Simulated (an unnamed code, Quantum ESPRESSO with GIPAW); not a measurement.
# KYP2O7: from the crystal structure to its NMR spectrum, part 2 of 2

Aim: the magnetic shielding tensor of every site in KYP2O7 and the field gradients at its nuclei.

Quantum ESPRESSO with GIPAW; PBEsol.

So far. Step 3 (Magnetic response): In this run the largest span is that of O(3) (site symmetry m), with principal values 36.8, 49.8 and 213.1 ppm.

## 4. Quadrupolar couplings

Level of this step: DFT, PBEsol, plane-wave PAW, default files, scalar-relativistic, field gradients (unnamed code).

17O and 39K have a quadrupole moment, which couples to the field gradient and broadens the lines. The gradient is a property of the ground-state density and needs no response; it is taken from a second code that counts the whole PAW charge. C_Q = eQV_zz/h, with Q = -0.02558 barn for 17O, 0.0603 barn for 39K.

This step: DFT, PBEsol, plane-wave PAW, default files (PAW set soft_2), scalar-relativistic, field gradients (unnamed code), on the same atoms.

input.yaml reads:

```yaml
crystal:
  lattice:
    - [2.8633770211, -4.5941474648, 0.0]
    - [2.8633770211, 4.5941474648, 0.0]
    - [0.0, 0.0, 12.13710099]
  atoms:
    - { symbol: "Y", position: [0.0, 0.0, 0.5] }
    - { symbol: "Y", position: [0.0, 0.0, 0.0] }
    - { symbol: K, position: [0.3041936054, 0.6958063946, 0.75] }
    - { symbol: K, position: [0.6958063946, 0.3041936054, 0.25] }
    - { symbol: P, position: [0.6426396553, 0.3573603447, 0.871324762] }
    - { symbol: P, position: [0.3573603447, 0.6426396553, 0.128675238] }
    - { symbol: P, position: [0.6426396553, 0.3573603447, 0.628675238] }
    - { symbol: P, position: [0.3573603447, 0.6426396553, 0.371324762] }
    - { symbol: O, position: [0.3284823535, 0.2281691603, 0.8754320664] }
    - { symbol: O, position: [0.2780064594, 0.7219935406, 0.25] }
    - { symbol: O, position: [0.2281691603, 0.3284823535, 0.1245679336] }
    - { symbol: O, position: [0.2281691603, 0.3284823535, 0.3754320664] }
    - { symbol: O, position: [0.7219935406, 0.2780064594, 0.75] }
    - { symbol: O, position: [0.7718308397, 0.6715176465, 0.6245679336] }
    - { symbol: O, position: [0.7698899696, 0.2301100304, 0.9507932546] }
    - { symbol: O, position: [0.2301100304, 0.7698899696, 0.0492067454] }
    - { symbol: O, position: [0.7718308397, 0.6715176465, 0.8754320664] }
    - { symbol: O, position: [0.2301100304, 0.7698899696, 0.4507932546] }
    - { symbol: O, position: [0.6715176465, 0.7718308397, 0.1245679336] }
    - { symbol: O, position: [0.6715176465, 0.7718308397, 0.3754320664] }
    - { symbol: O, position: [0.7698899696, 0.2301100304, 0.5492067454] }
    - { symbol: O, position: [0.3284823535, 0.2281691603, 0.6245679336] }
kpoints:
  mp_grid: { grid: [4, 4, 2] }
scf:
  occupations: { method: fixed }
hamiltonian:
  xc: pbesol
  pseudopotentials: { kind: paw, frozen_core: stored }
output:
  forces: false
  stress: false
  efg: { quadrupole_moments_barn: { K: 0.0603, O: -0.02558 } }
```

Launch:

```console
$ dft run input.yaml --threads 4 --pin off --max-ram 16384MiB --backend cpu --events-out ev --progress --plain --runs-dir out
```

The log of the run:

```text
[... set-up, SCF cycles and energies left out ...]
--- PAW observables at the nuclei: V_zz in 10²¹ V/m², potentials from the cell's mean, atoms counted from 1 ---
  atom   1  Y  V_zz =    +3.258348   η = 0.6329   by run symmetry: allowed
  atom   2  Y  V_zz =    +3.258348   η = 0.6329   by run symmetry: allowed
  atom   3  K  V_zz =    +0.953708   η = 0.3391   by run symmetry: allowed   C_q = +1.3906 MHz
  atom   4  K  V_zz =    +0.953708   η = 0.3391   by run symmetry: allowed   C_q = +1.3906 MHz
  atom   5  P  V_zz =    +5.736557   η = 0.0469   by run symmetry: allowed
  atom   6  P  V_zz =    +5.736557   η = 0.0469   by run symmetry: allowed
  atom   7  P  V_zz =    +5.736557   η = 0.0469   by run symmetry: allowed
  atom   8  P  V_zz =    +5.736557   η = 0.0469   by run symmetry: allowed
  atom   9  O  V_zz =    +8.508033   η = 0.0315   by run symmetry: allowed   C_q = -5.2624 MHz
  atom  10  O  V_zz =   +12.270496   η = 0.4739   by run symmetry: allowed   C_q = -7.5896 MHz
  atom  11  O  V_zz =    +8.508033   η = 0.0315   by run symmetry: allowed   C_q = -5.2624 MHz
  atom  12  O  V_zz =    +8.508033   η = 0.0315   by run symmetry: allowed   C_q = -5.2624 MHz
  atom  13  O  V_zz =   +12.270496   η = 0.4739   by run symmetry: allowed   C_q = -7.5896 MHz
  atom  14  O  V_zz =    +8.508033   η = 0.0315   by run symmetry: allowed   C_q = -5.2624 MHz
  atom  15  O  V_zz =    +8.776689   η = 0.1690   by run symmetry: allowed   C_q = -5.4286 MHz
  atom  16  O  V_zz =    +8.776689   η = 0.1690   by run symmetry: allowed   C_q = -5.4286 MHz
  atom  17  O  V_zz =    +8.508033   η = 0.0315   by run symmetry: allowed   C_q = -5.2624 MHz
  atom  18  O  V_zz =    +8.776689   η = 0.1690   by run symmetry: allowed   C_q = -5.4286 MHz
  atom  19  O  V_zz =    +8.508033   η = 0.0315   by run symmetry: allowed   C_q = -5.2624 MHz
  atom  20  O  V_zz =    +8.508033   η = 0.0315   by run symmetry: allowed   C_q = -5.2624 MHz
  atom  21  O  V_zz =    +8.776689   η = 0.1690   by run symmetry: allowed   C_q = -5.4286 MHz
  atom  22  O  V_zz =    +8.508033   η = 0.0315   by run symmetry: allowed   C_q = -5.2624 MHz
[the lines on potentials at the nuclei are left out]
```

It took 7.3 s on 4 threads of Arm Neoverse V1, shared host; peak memory 1.1 GiB; 28 s of CPU time.

Among nuclei of half-integer spin the second-order effect is largest for 39K on K (spin 3/2, C_Q 1.39 MHz): at 9.4 T it moves the centre of gravity of the MAS line by -144 ppm from δ_iso, and by a quarter of that at twice the field, by δ_Q = −(3/40)(C_Q/ν0)²(1 + η²/3)[I(I+1) − 3/4]/[I²(2I−1)²] × 10⁶ ppm with ν0 = 18.7 MHz.

## 5. NMR parameters by site

Spectra are read against a reference compound, and shifts rise as shieldings fall. A slope other than one corrects for the functional's tendency to overstate or understate differences of shielding.

To turn shieldings into shifts, lines fitted to measured solids are used. 31P: δ = (270.4 − σ) / 1.153, zero at H3PO4 85%, fitted to 9 measured values, from AlPO4, BPO4, CaP2H6O9, CsH2PO4, GaPO4, Li3PO4, Na2PHO4 and NH4H2PO4, with a scatter of 1.1 ppm r.m.s., on σ without the shape term. Kinds of site that fitted badly were split off after the misses were seen, so the scatter is that of the points kept.

Covalently bonded atoms count as neighbours within 1.18 times the sum of their radii. Otherwise a cation's neighbours lie within 1.2 times its shortest bond (1.3 for large cations, each anion's radius taken off where they differ), and an anion's are the cations that count it.

```
site  atom no.  atoms in cell                        surroundings     bonds (Å)  δ_iso (ppm)  C_Q (MHz)   η_Q
   Y         1              2                                 YO6  2.20 to 2.24            -          -     -
   K         3              2                                KO10  2.96 to 3.21            -       1.39  0.34
   P         5              4                             PO4, Q1  1.52 to 1.64        -21.0          -     -
O(1)         9              8     non-bridging on P; 4 neighbours  1.53 to 3.21            -      -5.26  0.03
O(2)        10              2  bridging P-O-P, 127°; 4 neighbours  1.64 to 2.96            -      -7.59  0.47
O(3)        15              4                   non-bridging on P  1.52 to 2.20            -      -5.43  0.17
```

By surroundings the O shieldings are non-bridging on P: 99.9 to 103.3; bridging P-O-P: 108.0 ppm.

Simulated spectrum: 31P MAS at 8 kHz, 9.4 T (162.2 MHz), lines broadened by 1.2 ppm; rigid lattice, with dipolar and J couplings left out. Lines over 1.5 % of the strongest (ppm: area): 77.7: 0.05, 28.3: 0.14, -21.0: 1.00, -70.3: 0.22. Spinning sidebands lie 49.3 ppm apart.

Simulated spectrum: 17O fast MAS, 9.4 T (54.3 MHz), central transition to second order, lines broadened by 4.3 ppm; the axis counts ppm from the isotropic position of O(2), as −Δσ; rigid lattice, with dipolar and J couplings and satellite transitions left out.

offset (ppm), intensity and a bar:
```
       22       0.00 
       11       0.00 
        0       0.01 
      -11       0.22 ######
      -18       1.00 ##############################
      -21       0.81 ########################
      -32       0.50 ###############
      -43       0.42 #############
      -53       0.41 ############
      -64       0.44 #############
      -75       0.56 #################
      -81       0.85 ##########################
      -85       0.45 ##############
      -97       0.12 ####
     -108       0.10 ###
     -119       0.09 ###
     -129       0.09 ###
     -140       0.05 ##
     -151       0.04 #
     -161       0.05 #
     -172       0.04 #
     -183       0.02 #
     -193       0.02 #
     -204       0.02 #
     -215       0.02 #
     -226       0.02 
     -236       0.01 
     -247       0.01 
     -258       0.00 
     -269       0.00 
     -280       0.00 
     -291       0.00 
     -301       0.00 
     -312       0.00 
     -323       0.00 
     -333       0.00
```

Most prominent maxima (ppm: height): -18: 1.00, -81: 0.85.

## 6. What came out

- 31P shift: -21.0 ppm
- 17O shielding without shape term: 99.9, 103.3, 108.0 ppm
- 17O size of C_Q: 5.43, 5.26, 7.59 MHz
- 89Y shielding without shape term: 2482.0 ppm
- 39K shielding without shape term: 1229.1 ppm
- 39K size of C_Q: 1.39 MHz

31P has one site (PO4, Q1), with isotropic shift -21.0 ppm. No sound run at another cutoff or mesh is at hand, so convergence rests on the f-sum rule and on experience with these files. The scalar-relativistic files are used with non-relativistic response operators, which weighs most on the heavy atoms' own shieldings. In PBE checks against another PAW code, field gradients made this way came out (cores as stored) 4 to 9 % larger on O (three silicas and corundum) and 6 % smaller on Al (corundum alone). This build of gipaw.x prints that it is not audited and that its numbers are no references by themselves. It also reports spline_ps as false although the input sets it; why was not traced. The field gradients use PAW files made for PBE. Without spin-orbit coupling, gradients at and beside the heavy atoms are unsure.

[Banner, clock, file and message-heading lines were taken out of the pw.x and gipaw.x logs.]

[Logs are printed without paths, hosts, clocks, repeated set-up lines and the standing remarks that a program may print on its own settings, such as how far it seeks lower states.]

[Hosts, paths, dates, database ids (printed as entryN), source tags and the programs' standing remarks are cut or masked in the printed files.]

[Where no reference line passes its bar on scatter, no shift is given, so a measured shift of this compound may stand uncompared.]

[This study's Quantum ESPRESSO runs used a patched development version (8.0dev).]
